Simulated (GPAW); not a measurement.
# A GW run on BN (Fmm2) in GPAW, with inputs changed, part 2 of 2

What do changed inputs do to GW on BN (Fmm2)?

GPAW 26.7.0; LDA and many-body steps on it, plane waves. Known limits of the many-body steps: not at the basis limit; coarse k mesh.

So far. Step 2 (Base): The gap on the mesh goes from 3.65 eV to 5.18 eV, a correction of +1.53 eV. Step 4 (Treatment of q = 0): Against G0W0 in GPAW (6×6×6 mesh, 30 bands, screening to 80 eV, Godby-Needs plasmon pole), the gap moves by +0.057 eV.

## Step 5: Fewer bands

Level of this step: G0W0 on LDA, plane waves, PAW (GPAW).

File run.py:

```python
import json
import numpy as np
from gpaw.mpi import world
from gpaw.response.g0w0 import G0W0

gw = G0W0('full.gpw',
    filename='gw',
    kpts=[0, 2, 3, 38],
    bands=(2, 6),
    ecut=80,
    nbands=8,
    integrate_gamma='WS',
    ppa=True)
gw.calculate()
res = {mode: {k: v for k, v in r.items() if k != 'sigma_eskwn'}
       for mode, r in gw.all_results.items()}

if world.rank == 0:
    with open('result.json', 'w') as f:
        json.dump(res, f, default=lambda x: x.tolist())
```

Command:

```console
$ mpirun -n 4 gpaw python run.py
```

Numbers of over 12 decimals in the logs are rounded to 6 here.

Log:

```text
Using integrator: PointIntegrator
FrequencyGridDescriptor(from 0.000+0.000j to 0.000+27.211j eV, 2 points)
Nonperiodic BCs:  [False False False]
Using integrator: PointIntegrator
FrequencyGridDescriptor(from 0.000+0.000j to 0.000+27.211j eV, 2 points)
Nonperiodic BCs:  [False False False]
  ___  _ _ _
 |   || | | |
 | | || | | |
 |__ ||_____|
 |___|

BZ k-points: Symmetries present (total): 4

  [... matrices ...]
216 k-points: 6 x 6 x 6 Monkhorst-Pack grid + [1/12,1/12,1/12]
46 k-points in the irreducible part of the Brillouin zone
       k-points in crystal coordinates                weights
   0:     0.00000000    0.00000000    0.00000000          1/216
   1:     0.00000000    0.16666667    0.16666667          2/216
   2:     0.00000000    0.33333333    0.33333333          2/216
[...]
9:     0.16666667    0.33333333    0.16666667          4/216
          ...
  45:     0.50000000    0.50000000    0.50000000          4/216

Distributing spins, k-points and bands (1 x 4 x 4) over 4 processes
Number of blocks: 1

Quasi particle states:
k-points (IBZ indices): [0, 2, 3, 38]
Band range: (2, 6)
  [... matrices ...]
Computational parameters:
Plane wave cut-off: 80 eV
Number of bands: 8
Coulomb cutoff: None
Broadening: 0.1 eV

fxc modes: GW
Kernel: RPA
Using Godby-Needs plasmon-pole approximation:
  Fitting energy: i*E0, E0 = 1.000 Hartree
Summing all q:

Calculating screened Coulomb potential
No Coulomb truncation
FrequencyGridDescriptor(from 0.000+0.000j to 0.000+27.211j eV, 2 points)
Removing empty qpoint cache files...

Calculating chi0 body with:
    Ground state adapter containing:
    Number of spins: 1
    Number of kpoints: 216
    Number of irreducible kpoints: 46
    Number of completely occupied states: 4
[...]
Indirect symmetries (TUq -> q): 4
In total 8 allowed symmetries.

  [... matrices ...]
46 groups of equivalent kpoints. 78.703704% reduction.

Integral kind: response function
Integrating chi0 head and wings.

Symmetries of q_c:
    Direct symmetries (Uq -> q): 4
    Indirect symmetries (TUq -> q): 4
In total 8 allowed symmetries.

  [... matrices ...]
46 groups of equivalent kpoints. 78.703704% reduction.

Integral kind: response function wings

Calculating chi0 body with:
    Ground state adapter containing:
    Number of spins: 1
    Number of kpoints: 216
    Number of irreducible kpoints: 46
    Number of completely occupied states: 4
    Number of partially occupied states: 4
[... the further q-points ...]

Results:
f:      Occupation numbers
eps:     KS-eigenvalues [eV]
vxc:     KS vxc [eV]
exx:     Exact exchange [eV]
sigma:   Self-energies [eV]
dsigma:  Self-energy derivatives
Z:       Renormalization factors
qp:      QP-energies [eV]

k-point 0 (0): (0.000, 0.000, 0.000)                GW
band       f     eps     vxc     exx   sigma  dsigma       Z      qp
                                                                   GW
   2   1.000   1.945 -19.372 -23.602   4.457  -0.229   0.813   2.129
   3   1.000   1.957 -19.386 -23.613   4.482  -0.229   0.814   2.165
   4   0.000   7.884  -9.040  -4.478  -2.813  -0.163   0.860   9.389
[...]
k-point 1 (2): (0.000, 0.333, 0.333)                GW
band       f     eps     vxc     exx   sigma  dsigma       Z      qp
                                                                   GW
[...]
k-point 2 (3): (0.000, 0.500, 0.500)                GW
band       f     eps     vxc     exx   sigma  dsigma       Z      qp
                                                                   GW
[...]
k-point 3 (38): (0.500, 0.333, -0.167)                GW
band       f     eps     vxc     exx   sigma  dsigma       Z      qp
                                                                   GW
[...]
4   0.000   8.137 -12.276  -6.385  -2.877  -0.201   0.833  10.647
   5   0.000  15.853 -11.941  -5.349  -3.215  -0.218   0.821  18.626
```

The job ended after 20 s (4 MPI ranks of Arm Neoverse V2, shared host; peak memory 1.1 GiB; 82 s of CPU time).

This step gave:

* G0W0 gap on the mesh: 5.497 eV
* least direct G0W0 gap on the computed points: 6.552 eV
* Z at the valence top: 0.8035
* Z at the conduction bottom: 0.8440
* starting gap on the mesh: 3.651 eV
* k of the valence top: 0.5, 0.3333, -0.1667
* k of the conduction bottom: 0, 0.5, 0.5

## Step 6: Response cutoff of 2 eV

Changes to run.py since step 5:

```diff
@@ -9,4 +9,4 @@
     bands=(2, 6),
-    ecut=80,
-    nbands=8,
+    ecut=2,
+    nbands=24,
     integrate_gamma='WS',
```

Command:

```console
$ mpirun -n 4 gpaw python run.py
```

Log:

```text
Using integrator: PointIntegrator
FrequencyGridDescriptor(from 0.000+0.000j to 0.000+27.211j eV, 2 points)
Nonperiodic BCs:  [False False False]
Using integrator: PointIntegrator
FrequencyGridDescriptor(from 0.000+0.000j to 0.000+27.211j eV, 2 points)
Nonperiodic BCs:  [False False False]
  ___  _ _ _
 |   || | | |
 | | || | | |
 |__ ||_____|
 |___|

BZ k-points: Symmetries present (total): 4

  [... matrices ...]
216 k-points: 6 x 6 x 6 Monkhorst-Pack grid + [1/12,1/12,1/12]
46 k-points in the irreducible part of the Brillouin zone
       k-points in crystal coordinates                weights
   0:     0.00000000    0.00000000    0.00000000          1/216
   1:     0.00000000    0.16666667    0.16666667          2/216
   2:     0.00000000    0.33333333    0.33333333          2/216
[...]
9:     0.16666667    0.33333333    0.16666667          4/216
          ...
  45:     0.50000000    0.50000000    0.50000000          4/216

Distributing spins, k-points and bands (1 x 4 x 4) over 4 processes
Number of blocks: 1

Quasi particle states:
k-points (IBZ indices): [0, 2, 3, 38]
Band range: (2, 6)
  [... matrices ...]
Computational parameters:
Plane wave cut-off: 2 eV
Number of bands: 24
Coulomb cutoff: None
Broadening: 0.1 eV

fxc modes: GW
Kernel: RPA
Using Godby-Needs plasmon-pole approximation:
  Fitting energy: i*E0, E0 = 1.000 Hartree
Summing all q:

Calculating screened Coulomb potential
No Coulomb truncation
FrequencyGridDescriptor(from 0.000+0.000j to 0.000+27.211j eV, 2 points)
Removing empty qpoint cache files...

Calculating chi0 body with:
    Ground state adapter containing:
    Number of spins: 1
    Number of kpoints: 216
    Number of irreducible kpoints: 46
    Number of completely occupied states: 4
    Number of partially occupied states: 4
    Occupied states memory: 0.84375 M / cpu

    Linear response parametrization:
    q_c: [1.3877787807814457e-17, 1.3877787807814457e-17, 1.3877787807814457e-17]
    Number of frequency points: 2
    Planewave cutoff: 2.0
    Number of bands: 24
    Number of planewaves: 1
    Broadening (eta): 1e-06
    comm.size: 4
    kncomm.size: 4
    blockcomm.size: 1

    Memory estimate of potentially large arrays:
        chi0_wGG: 3.0517578125e-05 M / cpu
Integrating chi0 body.

Symmetries of q_c:
    Direct symmetries (Uq -> q): 4
    Indirect symmetries (TUq -> q): 4
In total 8 allowed symmetries.

  [... matrices ...]
46 groups of equivalent kpoints. 78.703704% reduction.

Integral kind: response function
Integrating chi0 head and wings.

Symmetries of q_c:
    Direct symmetries (Uq -> q): 4
    Indirect symmetries (TUq -> q): 4
In total 8 allowed symmetries.

  [... matrices ...]
46 groups of equivalent kpoints. 78.703704% reduction.

Integral kind: response function wings

Calculating chi0 body with:
    Ground state adapter containing:
    Number of spins: 1
    Number of kpoints: 216
    Number of irreducible kpoints: 46
    Number of completely occupied states: 4
    Number of partially occupied states: 4
    Occupied states memory: 0.84375 M / cpu

    Linear response parametrization:
    q_c: [1.3877787807814457e-17, 0.166667, 0.166667]
    Number of frequency points: 2
    Planewave cutoff: 2.0
    Number of bands: 24
    Number of planewaves: 0
    Broadening (eta): 1e-06
    comm.size: 4
    kncomm.size: 4
    blockcomm.size: 1

    Memory estimate of potentially large arrays:
        chi0_wGG: 0.0 M / cpu

--- the script ended with ---
ValueError: zero-size array to reduction operation maximum which has no identity
```

It took 13 s on 4 MPI ranks; peak memory 0.89 GiB.

The run stopped with an error after 13 s.

The program's words: ValueError: zero-size array to reduction operation maximum which has no identity

The fault put into this input: response cutoff of 2 eV.

## Step 7: Correction for sheets without truncation

Changes to run.py since step 6:

```diff
@@ -9,6 +9,7 @@
     bands=(2, 6),
-    ecut=2,
-    nbands=24,
-    integrate_gamma='WS',
-    ppa=True)
+    ecut=80,
+    nbands=30,
+    integrate_gamma='sphere',
+    ppa=True,
+    q0_correction=True)
 gw.calculate()
```

Command:

```console
$ mpirun -n 4 gpaw python run.py
```

Log:

```text
Using integrator: PointIntegrator
FrequencyGridDescriptor(from 0.000+0.000j to 0.000+27.211j eV, 2 points)
Nonperiodic BCs:  [False False False]
Using integrator: PointIntegrator
FrequencyGridDescriptor(from 0.000+0.000j to 0.000+27.211j eV, 2 points)
Nonperiodic BCs:  [False False False]

--- the script ended with ---
AssertionError
```

Wall time 12 s (4 MPI ranks); peak memory 0.54 GiB.

The run stopped with an error after 12 s.

The fault put into this input: correction for sheets without truncation.

## Step 8: The runs together

Times are wall times on 4 MPI ranks of Arm Neoverse V2, shared host, good to a factor of about two.

```tsv
run	mesh	bands	screening cutoff (eV)	DFT gap (eV)	gap on the mesh (eV)	direct (eV)	time
base	6×6×6	30	80	3.651	5.183	6.161	55 s
low response cutoff	6×6×6	30	30	3.651	5.201	6.315	56 s
treatment of q = 0	6×6×6	30	80	3.651	5.240	6.211	56 s
fewer bands	6×6×6	8	80	3.651	5.497	6.552	20 s
```

## Step 9: Results

| Property | Result |
| --- | --- |
| base | 5.183 eV |
| low response cutoff | 5.201 eV |
| treatment of q = 0 | 5.240 eV |
| fewer bands | 5.497 eV |
| known limits | not at the basis limit; coarse k mesh |

In words: Low response cutoff: +0.017 eV against base (keys changed: ecut_chi). Treatment of q = 0: +0.057 eV against base (keys changed: integrate_gamma). Fewer bands: +0.313 eV against base (keys changed: nbands). Bands and cutoff are finite, so the gap is not at the basis limit. The miss can reach some tenths of an eV and take either sign; the mesh is an error of its own. These stock PAW sets were not made for GW. The 6×6×6 mesh is coarse for this cell, which bears on the long-range parts of exchange and screening.

[Paths, hosts, dates, memory and timing lines, banners, echoed tables and standing remarks are left out of the program output.]

[Logs are printed without paths, hosts, clocks, repeated set-up lines and the standing remarks that a program may print on its own settings, such as how far it seeks lower states.]

[Runs of the session that timed out or met a known fault of the program may be left out.]

[Hosts, paths, dates, database ids (printed as entryN), source tags and the programs' standing remarks are cut or masked in the printed files.]
